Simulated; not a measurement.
**The substitutional impurity C_S in MgSc2S4 (Fd-3m) at charge −1**

Aim: the structure, spin and electronic states of C_S in MgSc2S4 (Fd-3m) with charge −1. The model is a cell of 56 host atoms with 1 S taken out and 1 C put in.

Calculated with an electronic-structure code; plane-wave PAW DFT, PBEsol; relaxation and single points of a defect supercell at fixed charge in a uniform background.

### 1. Starting point

The cell holds 56 atoms: 8 Mg, 16 Sc, 31 S and 1 C. Cell: a = 10.581 Å, b = 10.581 Å, c = 10.581 Å, α = 90.0°, β = 90.0°, γ = 90.0°. It derives from MgSc2S4 (space group Fd-3m). Nearest the centre at fractional (0.383, 0.617, 0.617): C26 at 0.00 Å, Mg6 at 2.44 Å, Sc12 at 2.56 Å, Sc13 at 2.56 Å, Sc18 at 2.56 Å, S55 at 3.50 Å, S41 at 3.50 Å, S40 at 3.50 Å. The cell carries charge −1.

Known beforehand: the electronic dielectric constant, 6.61, and the static one, 15.67, from a response run on this crystal (DFPT, PBEsol) at that run's own cell.

The cell's shortest repeat is 10.6 Å.

Spin is on, and the cell's moment is fixed at 1 μB.

### 2. Relaxation, PBEsol

Random displacements of about 0.05 Å break the site symmetry at the start, so that the relaxation can reach a distorted minimum if there is one. Forces are taken at one point at (¼, ¼, ¼). The cell holds 1 electron more than the neutral one, with a uniform background that keeps it neutral on the whole. The electron count is odd, so at least one spin is unpaired; this run locks the moment at 1 μB.

Input file qm1_M1.relax/input.yaml:

```yaml
crystal:
  lattice:
    - [10.58071308, 0.0, 0.0]
    - [0.0, 10.58071308, 0.0]
    - [0.0, 0.0, 10.58071308]
  atoms:
    - { symbol: Mg, position: [0.0, 0.0, 0.0] }
    - { symbol: Mg, position: [0.0, 0.5, 0.5] }
    - { symbol: Mg, position: [0.5, 0.0, 0.5] }
    - { symbol: Mg, position: [0.5, 0.5, 0.0] }
    - { symbol: Mg, position: [0.25, 0.25, 0.25] }
    - { symbol: Mg, position: [0.25, 0.75, 0.75] }
    - { symbol: Mg, position: [0.75, 0.25, 0.75] }
    - { symbol: Mg, position: [0.75, 0.75, 0.25] }
    - { symbol: Sc, position: [0.125, 0.125, 0.625] }
    - { symbol: Sc, position: [0.125, 0.625, 0.125] }
    - { symbol: Sc, position: [0.625, 0.125, 0.125] }
    - { symbol: Sc, position: [0.625, 0.625, 0.625] }
    - { symbol: Sc, position: [0.375, 0.375, 0.625] }
    - { symbol: Sc, position: [0.375, 0.875, 0.125] }
    - { symbol: Sc, position: [0.875, 0.375, 0.125] }
    - { symbol: Sc, position: [0.875, 0.875, 0.625] }
    - { symbol: Sc, position: [0.375, 0.125, 0.875] }
    - { symbol: Sc, position: [0.375, 0.625, 0.375] }
    - { symbol: Sc, position: [0.875, 0.125, 0.375] }
    - { symbol: Sc, position: [0.875, 0.625, 0.875] }
    - { symbol: Sc, position: [0.125, 0.375, 0.875] }
    - { symbol: Sc, position: [0.125, 0.875, 0.375] }
    - { symbol: Sc, position: [0.625, 0.375, 0.375] }
    - { symbol: Sc, position: [0.625, 0.875, 0.875] }
    - { symbol: S, position: [0.38308278, 0.11691722, 0.11691722] }
    - { symbol: C, position: [0.38308278, 0.61691722, 0.61691722] }
    - { symbol: S, position: [0.88308278, 0.11691722, 0.61691722] }
    - { symbol: S, position: [0.88308278, 0.61691722, 0.11691722] }
    - { symbol: S, position: [0.36691722, 0.36691722, 0.86691722] }
    - { symbol: S, position: [0.36691722, 0.86691722, 0.36691722] }
    - { symbol: S, position: [0.86691722, 0.36691722, 0.36691722] }
    - { symbol: S, position: [0.86691722, 0.86691722, 0.86691722] }
    - { symbol: S, position: [0.36691722, 0.13308278, 0.63308278] }
    - { symbol: S, position: [0.36691722, 0.63308278, 0.13308278] }
    - { symbol: S, position: [0.86691722, 0.13308278, 0.13308278] }
    - { symbol: S, position: [0.86691722, 0.63308278, 0.63308278] }
    - { symbol: S, position: [0.11691722, 0.11691722, 0.38308278] }
    - { symbol: S, position: [0.11691722, 0.61691722, 0.88308278] }
    - { symbol: S, position: [0.61691722, 0.11691722, 0.88308278] }
    - { symbol: S, position: [0.61691722, 0.61691722, 0.38308278] }
    - { symbol: S, position: [0.38308278, 0.38308278, 0.38308278] }
    - { symbol: S, position: [0.38308278, 0.88308278, 0.88308278] }
    - { symbol: S, position: [0.88308278, 0.38308278, 0.88308278] }
    - { symbol: S, position: [0.88308278, 0.88308278, 0.38308278] }
    - { symbol: S, position: [0.13308278, 0.36691722, 0.63308278] }
    - { symbol: S, position: [0.13308278, 0.86691722, 0.13308278] }
    - { symbol: S, position: [0.63308278, 0.36691722, 0.13308278] }
    - { symbol: S, position: [0.63308278, 0.86691722, 0.63308278] }
    - { symbol: S, position: [0.13308278, 0.13308278, 0.86691722] }
    - { symbol: S, position: [0.13308278, 0.63308278, 0.36691722] }
    - { symbol: S, position: [0.63308278, 0.13308278, 0.36691722] }
    - { symbol: S, position: [0.63308278, 0.63308278, 0.86691722] }
    - { symbol: S, position: [0.11691722, 0.38308278, 0.11691722] }
    - { symbol: S, position: [0.11691722, 0.88308278, 0.61691722] }
    - { symbol: S, position: [0.61691722, 0.38308278, 0.61691722] }
    - { symbol: S, position: [0.61691722, 0.88308278, 0.11691722] }
  host:
    repeats: [1, 1, 1]
    atoms:
      - { symbol: Mg, position: [0.0, 0.0, 0.0] }
      - { symbol: Mg, position: [0.0, 0.5, 0.5] }
      # ... 54 more atoms of the perfect host
total_charge: -1
basis:
  ecutwfc: 420
  xc_grid: 2
hamiltonian:
  xc: pbesol
kpoints:
  mp_grid: { grid: [1, 1, 1], shift: [0.25, 0.25, 0.25] }
magnetization:
  spin_polarized: true
  initial_magnetization: 1
  spin_locking: { lock_magnetization: hard }
scf:
  occupations: { method: fixed }
  max_iter: 60
output:
  forces: true
  charged_corrections:
    epsilon: 6.61
    static_epsilon: 15.67
    defect_position: [0.383083, 0.616917, 0.616917]
relax:
  f_tol: 0.02
  max_steps: 80
  random_displacement: { amplitude: 0.05, seed: 5922 }
checkpoint:
  write: "../qm1_M1.relax.run"
  compress: false
  write_wavefunctions: true
  write_every: 100000
```

On the command line:

```bash
$ dft run input.yaml --threads 4 --pin off --max-ram 7536MiB --backend cpu --events-out ev --progress --plain --runs-dir out
```

Numbers of over 12 decimals in the logs are rounded to 6 here.

Output:

```text
[... repeated set-up lines and file paths are left out, and long positions are rounded to six places ...]
Engine: dft, x86_64-unknown-linux-gnu
Pseudopotentials: kind: paw
Pseudopotential: Mg, paw, valence charge 10, recommended cutoff 420 eV (normal), Mg.paw
Pseudopotential: Sc, paw, valence charge 11, recommended cutoff 420 eV (normal), Sc.paw
Pseudopotential: S, paw, valence charge 6, recommended cutoff 420 eV (normal), S.paw
Pseudopotential: C, paw, valence charge 4, recommended cutoff 420 eV (normal), C.paw
Functional definition: PBEsol
  exchange = pbesol_x
  correlation = pbesol_c
Crystal: 56 atoms, lattice volume = 1184.527 Å³
Basis set: ecut = 420 eV, 23031 PW (Γ), exchange–correlation on 144×144×144 points (8 copies of the dense FFT grid, shifted against one another)
Bands: 280, of which v1, the nominal top of the filled ones, is band 224 counted from 1 (223 counted from 0)
Symmetry: 1 space group operations
k-points: 1
Non-local potential: Mg, projectors of the file, l = 0: 3, l = 1: 2, l = 2: 1
Non-local potential: Sc, projectors of the file, l = 0: 3, l = 1: 2, l = 2: 3, l = 3: 1
Non-local potential: S, projectors of the file, l = 0: 2, l = 1: 2, l = 2: 2
Non-local potential: C, projectors of the file, l = 0: 2, l = 1: 2, l = 2: 1
PAW form: soft (Blöchl's): semilocal exchange-correlation on the pseudo side does not see the compensation charge
PAW frozen core: Mg, regenerated for the run's functional, and the local potential with it (the file was generated under x = pbe(κ = 0.804, μ = 0.219515), c = pbe(β = 0.066725))
PAW frozen core: Sc, regenerated for the run's functional, and the local potential with it (the file was generated under x = pbe(κ = 0.804, μ = 0.219515), c = pbe(β = 0.066725))
PAW frozen core: S, regenerated for the run's functional, and the local potential with it (the file was generated under x = pbe(κ = 0.804, μ = 0.219515), c = pbe(β = 0.066725))
PAW frozen core: C, regenerated for the run's functional, and the local potential with it (the file was generated under x = pbe(κ = 0.804, μ = 0.219515), c = pbe(β = 0.066725))
PAW one-centre angular grid: Mg, 110 points (default); XC on 64 Gauss nodes
PAW one-centre angular grid: Sc, 590 points (default); XC on 64 Gauss nodes
PAW one-centre angular grid: S, 110 points (default); XC on 64 Gauss nodes
PAW one-centre angular grid: C, 110 points (default); XC on 64 Gauss nodes
Initial density: superposition of atomic densities (chi_scale 0.1, normalization cell, long waves kept (reshape's long-wave potential 0.05 eV rms))
Starting moments: Σ|m| = 1 μB on 56 of 56 sites
Initial wavefunctions: pseudopotential atomic-orbital guess
Functional: x = pbesol(κ = 0.804, μ = 0.123457), c = pbesol(β = 0.046)
SCF iter   1: F=—  HF=-76851.664412 eV  |F-HF|=—  |Δ(HF+E_count)|=         —  Δρ=1.90e-2 (↑1.90e-2 ↓1.85e-2)  dr2=4.08e1  dr2_m=1.12e-1  M=1.000 μB ∫|m|=1.016 μB  β_m=0.30  ethr=3.10e-3  ⟨swp⟩=3.0  Hψ=1650  notcnv=0  defer=100
preconditioner: auto → Resta (q_TF=auto, 2.319 Å⁻¹)  ε∞=6.8  [insulator: Δε(μ)=0.075 eV  Ē_g=7.126 eV  n_scr=250 (ndim 8)  ℏωp=17.2 eV  f_vac=0.000  ε∞_Penn≈6.8]
spin=Collinear: Resta preconditioning applied to the charge; magnetization (m = ρ↑ − ρ↓) channel mixes plain (no charge-response kernel on spin).
SCF iter   2: F=—  HF=-76846.958961 eV  |F-HF|=—  |Δ(HF+E_count)|=    4.71e0  Δρ=1.29e-2 (↑1.23e-2 ↓1.29e-2)  dr2=1.53e1  dr2_m=1.08e-1  M=1.000 μB ∫|m|=1.035 μB  β_m=0.52  ethr=3.10e-3  ⟨swp⟩=3.0  Hψ=807  notcnv=0  defer=100
SCF iter   3: F=—  HF=-76844.389635 eV  |F-HF|=—  |Δ(HF+E_count)|=    2.57e0  Δρ=5.59e-3 (↑5.59e-3 ↓4.60e-3)  dr2=2.43e0  dr2_m=2.32e-2  M=1.000 μB ∫|m|=1.080 μB  β_m=0.55  ethr=3.10e-3  ⟨swp⟩=3.0  Hψ=801  notcnv=0  defer=103
SCF iter   4: F=—  HF=-76844.165281 eV  |F-HF|=—  |Δ(HF+E_count)|=   2.24e-1  Δρ=2.60e-3 (↑2.09e-3 ↓2.60e-3)  dr2=3.88e-1  dr2_m=1.88e-3  M=1.000 μB ∫|m|=1.187 μB  β_m=0.57  ethr=5.44e-4  ⟨swp⟩=3.5  Hψ=667  notcnv=0  defer=108
SCF iter   5: F=—  HF=-76844.160367 eV  |F-HF|=—  |Δ(HF+E_count)|=   4.91e-3  Δρ=1.05e-3 (↑1.05e-3 ↓9.86e-4)  dr2=7.30e-2  dr2_m=7.84e-4  M=1.000 μB ∫|m|=1.189 μB  β_m=0.70  ethr=8.68e-5  ⟨swp⟩=2.5  Hψ=796  notcnv=0  defer=109
SCF iter   6: F=—  HF=-76844.184642 eV  |F-HF|=—  |Δ(HF+E_count)|=   2.43e-2  Δρ=3.96e-4 (↑3.21e-4 ↓3.96e-4)  dr2=9.21e-3  dr2_m=2.08e-4  M=1.000 μB ∫|m|=1.233 μB  β_m=0.79  ethr=1.63e-5  ⟨swp⟩=2.5  Hψ=658  notcnv=0  defer=109
SCF iter   7: F=—  HF=-76844.191429 eV  |F-HF|=—  |Δ(HF+E_count)|=   6.79e-3  Δρ=1.86e-4 (↑1.59e-4 ↓1.86e-4)  dr2=1.91e-3  dr2_m=5.08e-5  M=1.000 μB ∫|m|=1.244 μB  β_m=0.83  ethr=2.06e-6  ⟨swp⟩=2.0  Hψ=915  notcnv=0  defer=109
SCF iter   8: F=—  HF=-76844.192930 eV  |F-HF|=—  |Δ(HF+E_count)|=   1.50e-3  Δρ=7.62e-5 (↑4.17e-5 ↓7.62e-5)  dr2=1.39e-4  dr2_m=1.67e-5  M=1.000 μB ∫|m|=1.253 μB  β_m=0.91  ethr=4.27e-7  ⟨swp⟩=2.0  Hψ=913  notcnv=0  defer=109
SCF iter   9: F=—  HF=-76844.193093 eV  |F-HF|=—  |Δ(HF+E_count)|=   1.63e-4  Δρ=5.50e-5 (↑1.96e-5 ↓5.50e-5)  dr2=5.48e-5  dr2_m=9.97e-6  M=1.000 μB ∫|m|=1.255 μB  β_m=0.96  ethr=3.10e-8  ⟨swp⟩=3.0  Hψ=869  notcnv=0  defer=109
SCF iter  10: F=—  HF=-76844.193124 eV  |F-HF|=—  |Δ(HF+E_count)|=   3.10e-5  Δρ=4.11e-5 (↑1.62e-5 ↓4.11e-5)  dr2=3.38e-5  dr2_m=5.55e-6  M=1.000 μB ∫|m|=1.256 μB  β_m=0.98  ethr=1.23e-8  ⟨swp⟩=3.0  Hψ=963  notcnv=0  defer=109
SCF iter  11: F=—  HF=-76844.193146 eV  |F-HF|=—  |Δ(HF+E_count)|=   2.19e-5  Δρ=2.71e-5 (↑1.05e-5 ↓2.71e-5)  dr2=1.50e-5  dr2_m=2.31e-6  M=1.000 μB ∫|m|=1.256 μB  β_m=0.99  ethr=7.56e-9  ⟨swp⟩=3.0  Hψ=963  notcnv=0  defer=109
SCF iter  12: F=—  HF=-76844.193161 eV  |F-HF|=—  |Δ(HF+E_count)|=   1.51e-5  Δρ=1.04e-5 (↑7.40e-6 ↓1.04e-5)  dr2=4.62e-6  dr2_m=2.29e-7  M=1.000 μB ∫|m|=1.256 μB  β_m=0.97  ethr=2.24e-9  ⟨swp⟩=5.0  Hψ=1697  notcnv=0
SCF iter  13: F=-76844.193162 eV  HF=-76844.193162 eV  |F-HF|=6.03e-7  |Δ(HF+E_count)|=   1.67e-6  Δρ=4.34e-6 (↑3.25e-6 ↓4.34e-6)  dr2=9.87e-7  dr2_m=3.20e-8  M=1.000 μB ∫|m|=1.256 μB  ethr=1.03e-9  ⟨swp⟩=4.0  Hψ=1386  notcnv=0
SCF 1 converged in 13 iterations: F = -76844.193162 eV  dr2 = 9.87e-7
  greatest PAW one-centre occupation: 1.000 electrons in one spin orbital (limit 2), on the Mg atom at site 0 (counted from 0), in its partial waves of l = 0
relax step   1: F+E_penalty+E_count = -76844.19316186 eV  Δ(F+E_penalty+E_count) = +0.000e0 eV  max|allowed force component| = 2.240e0 eV/Å  Δτ_max = 0.0000 Å  (13 SCF iters, dr2 threshold 1.00e-5 eV, accepted)
[... the SCF cycles and remarks between the steps are left out from here to the last step ...]
relax step   2: F+E_penalty+E_count = -76845.78800493 eV  Δ(F+E_penalty+E_count) = -1.595e0 eV  max|allowed force component| = 1.084e0 eV/Å  Δτ_max = 0.1991 Å  (9 SCF iters, dr2 threshold 1.00e-4 eV, accepted)
relax step   3: F+E_penalty+E_count = -76846.08334783 eV  Δ(F+E_penalty+E_count) = -2.953e-1 eV  max|allowed force component| = 6.301e-1 eV/Å  Δτ_max = 0.1419 Å  (7 SCF iters, dr2 threshold 7.35e-5 eV, accepted)
relax step   4: F+E_penalty+E_count = -76846.27474056 eV  Δ(F+E_penalty+E_count) = -1.914e-1 eV  max|allowed force component| = 4.020e-1 eV/Å  Δτ_max = 0.1946 Å  (6 SCF iters, dr2 threshold 9.31e-5 eV, accepted)
relax step   5: F+E_penalty+E_count = -76846.30645588 eV  Δ(F+E_penalty+E_count) = -3.172e-2 eV  max|allowed force component| = 9.921e-2 eV/Å  Δτ_max = 0.0464 Å  (6 SCF iters, dr2 threshold 5.46e-5 eV, accepted)
relax step   6: F+E_penalty+E_count = -76846.30903860 eV  Δ(F+E_penalty+E_count) = -2.583e-3 eV  max|allowed force component| = 1.953e-2 eV/Å  Δτ_max = 0.0124 Å  (8 SCF iters, dr2 threshold 6.15e-7 eV, accepted)
iter 1 solved again at ethr=5.94e-12 eV; its pass at ethr=3.10e-3 eV (dr2=2.65e-8 eV) is discarded
SCF iter   1: F=—  HF=-76846.309039 eV  |F-HF|=—  |Δ(HF+E_count)|=         —  Δρ=6.29e-7 (↑5.07e-7 ↓6.29e-7)  dr2=2.65e-8  dr2_m=5.41e-10  M=1.000 μB ∫|m|=1.097 μB  β_m=0.30  ethr=5.94e-12  ⟨swp⟩=1.0  Hψ=1362  notcnv=0  defer=100
SCF iter   2: F=-76846.309039 eV  HF=-76846.309039 eV  |F-HF|=2.36e-9  |Δ(HF+E_count)|=   2.36e-9  Δρ=4.01e-7 (↑2.94e-7 ↓4.01e-7)  dr2=8.43e-9  dr2_m=3.50e-10  M=1.000 μB ∫|m|=1.097 μB  ethr=5.94e-12  ⟨swp⟩=3.0  Hψ=1163  notcnv=0
SCF 7 converged in 2 iterations: F = -76846.309039 eV  dr2 = 8.43e-9
relax step   7: F+E_penalty+E_count = -76846.30903861 eV  Δ(F+E_penalty+E_count) = -1.186e-8 eV  max|allowed force component| = 1.953e-2 eV/Å  Δτ_max = 0.0000 Å  (2 SCF iters, accepted)
NSCF: frozen V_eff on 1 k-points
the band table was solved once a step of the walk had ended and its energy, with any forces and stress, was formed, with the checks that follow a solve (2339 applications of the Hamiltonian). They found nothing against the state; [...]
SCF converged after 2 iterations
Magnetization: 1.0000 μB (224.0000 up, 223.0000 down)
Absolute magnetization: 1.1069 μB (∫|ρ↑−ρ↓|, with the PAW one-centre terms)
Spin contamination: 0.0052 ħ² per cell (⟨S²⟩ above its minimum at these occupations)
Per-site moments (μB) at R_I (Å): [(0.000114715, 1.006936), (0.00010264, 1.001789), (0.000308144, 1.003382), [... 53 left out ...]
Free energy (F): -76846.309039 eV
Harris-Foulkes:  -76846.309039 eV  (|F-HF|=2.36e-9)
Internal energy: -76846.309039 eV  (E = F + TS)
E sigma→0 (E₀):  -76846.309039 eV
Fermi energy:    5.998204 (↑ 5.818718, ↓ 5.998204) eV
--- Per-component energies (eV) ---
  E_band       = -5842.054172
  E_kinetic    = 8225.081101
  E_local      = -33529.221911  (includes V_loc(G=0)·N_el)
  E_nonlocal   = 2976.638866
  E_hartree    = 11934.766200
  E_xc         = -4953.316846
  E_vxc        = -5178.425083  (∫ρ·V_xc dr)
  E_paw        = -35352.549411  (= ΣΔE_a)
  E_vpaw       = -2205.659054  (= ΣTr[D̂ρ^β])
  E_aug_tail   = 0.000197  (compensation charges beyond the density's cutoff)
  E_ewald      = -26152.184063
  E_core_change = 4.476828  (= ΣΔE_core)
  E_smearing   = -0.000000  (= −TS)
  E_closure    = -0.000000  (closes the sum)
  E_deformation_potential = -13.409110  (in the stress; not in F)
  Σ components = -76846.309039   (vs F -76846.309039, Δ=0.00e0)
--- Forces (eV/Å), atoms counted from 1 ---
  atom   1  Mg     0.00072203    -0.00209858     0.00051250
  atom   2  Mg    -0.00110242    -0.00441938     0.00184572
  [... 3 atoms left out ...]
  atom   6  Mg     0.01276433    -0.01571572    -0.01539204
  [... 5 atoms left out ...]
  atom  12  Sc    -0.00350030     0.00395159     0.01112826
  atom  13  Sc     0.00597202     0.00988630     0.01176734
  [... 4 atoms left out ...]
  atom  18  Sc    -0.00666749     0.01324249    -0.01953393
  [... 7 atoms left out ...]
  atom  26  C     -0.00535340    -0.00606756     0.00622928
  [... 13 atoms left out ...]
  atom  40  S     -0.00271215    -0.00425808    -0.00073136
  atom  41  S      0.00138087     0.00378392     0.00873236
  [... 3 atoms left out ...]
  atom  45  S     -0.00360007     0.00140629    -0.00108535
  [... 4 atoms left out ...]
  atom  50  S     -0.00029045     0.00307100    -0.00023084
  [... 4 atoms left out ...]
  atom  55  S     -0.00190168    -0.00206276    -0.00648060
  [... 1 atom left out ...]
  max |Σ_I F_I| component: 3.63e-5 eV/Å
--- Charged-cell corrections in eV (Makov–Payne, q = -1.000 e, ε = 15.670) ---
  F (periodic)     = -76846.309039  (uncorrected; the corrections below are reported, never added to it)
  E_corr1          = +0.123209  (monopole, q²α_M/2εL)
  F Makov-Payne    = -76846.185830  (F + E_corr1; no measured alignment; for a localised charge, not one spread in a band: unchecked)
  no potential alignment in this run, which stands beside a crystal: run the host's input off dft write-host-input, and read the two finished runs by dft place-levels (neither reads a slab, a wire or a sheet, whose cell leaves a vacuum)
--- Band table (eV) ---
  k-point 0 ↑: bands = ["-68.6560", "-68.6244", "-68.6218", "-68.5987", [... 272 left out ...] "9.9960", "10.0191", "10.0348", "10.0931"]
  k-point 0 ↓: bands = ["-68.6560", "-68.6241", "-68.6216", "-68.5989", [... 272 left out ...] "10.0071", "10.0273", "10.0439", "10.1005"]
--- Relaxed structure (7 steps of the walk, 7 accepted, 0 SCFs on fresh bases) ---
  F+E_penalty+E_count = -76846.30903861 eV   max|allowed force component| = 1.953e-2 eV/Å
  atoms:
    - { symbol: Mg, position: [0.001039, -0.000434, -0.000702] }
    - { symbol: Mg, position: [-0.003105, 0.502768, 0.502350] }
    [... 3 atoms left out ...]
    - { symbol: Mg, position: [0.274808, 0.725305, 0.725201] }
    [... 5 atoms left out ...]
    - { symbol: Sc, position: [0.604956, 0.626319, 0.625662] }
    - { symbol: Sc, position: [0.372504, 0.399496, 0.622248] }
    [... 4 atoms left out ...]
    - { symbol: Sc, position: [0.373078, 0.622718, 0.400459] }
    [... 7 atoms left out ...]
    - { symbol: C, position: [0.395467, 0.604399, 0.604353] }
    [... 13 atoms left out ...]
    - { symbol: S, position: [0.615284, 0.618639, 0.383393] }
    - { symbol: S, position: [0.382350, 0.381884, 0.381369] }
    [... 3 atoms left out ...]
    - { symbol: S, position: [0.129435, 0.367209, 0.633074] }
    [... 4 atoms left out ...]
    - { symbol: S, position: [0.129895, 0.633300, 0.367315] }
    [... 4 atoms left out ...]
    - { symbol: S, position: [0.614909, 0.383821, 0.618562] }
    [... 1 atom left out ...]
```

It took 2.3 min on 4 threads of Intel Xeon 6975P-C (Granite Rapids), shared host; peak memory 3.6 GiB.

Step by step:

```
step  energy less that of the first step (eV)  largest force component (eV/Å)
   1                                   0.0000                          2.2397
   2                                  -1.5948                          1.0844
   3                                  -1.8902                          0.6301
   4                                  -2.0816                          0.4020
   5                                  -2.1133                          0.0992
   6                                  -2.1159                          0.0195
   7                                  -2.1159                          0.0195
```

The atoms that moved most (Å, from the sites as typed, ahead of the random displacement, the mean shift of all atoms taken out):

```
atom      dx      dy      dz  length
 Mg6   0.265  -0.264  -0.263   0.457
Sc18  -0.018  -0.027   0.269   0.271
Sc13  -0.024   0.257  -0.029   0.260
 C26   0.133  -0.135  -0.133   0.232
Sc12  -0.210   0.012   0.007   0.210
 S34   0.011  -0.011   0.106   0.107
 S33   0.007   0.102  -0.013   0.103
 S36  -0.072  -0.005  -0.004   0.072
```

The largest force component ends at 0.0195 eV/Å, within the tolerance of 0.02 eV/Å. The energy fell by 2.12 eV, counted from the randomly displaced start.

Neighbours of C26 at the end:

```
atom  distance (Å)
Sc18         2.179
Sc13         2.190
 Mg6         2.214
Sc12         2.240
 S55         3.296
 S40         3.301
 S41         3.336
 S29         3.732
 S30         3.740
 S52         3.766
 S48         3.772
 S50         3.779
 S45         3.783
```

[end of part 1 of 2]

[Logs are printed without paths, hosts, clocks, repeated set-up lines and the standing remarks that a program may print on its own settings, such as how far it seeks lower states.]

[Hosts, paths, dates, database ids (printed as entryN), source tags and the programs' standing remarks are cut or masked in the printed files.]

[A defect's name tells the site on which it was built; relaxed atoms can leave that site.]

[For some hosts the program warned that the k-mesh of the response run may be too coarse for force constants and the static dielectric constant; such warnings are not shown here.]
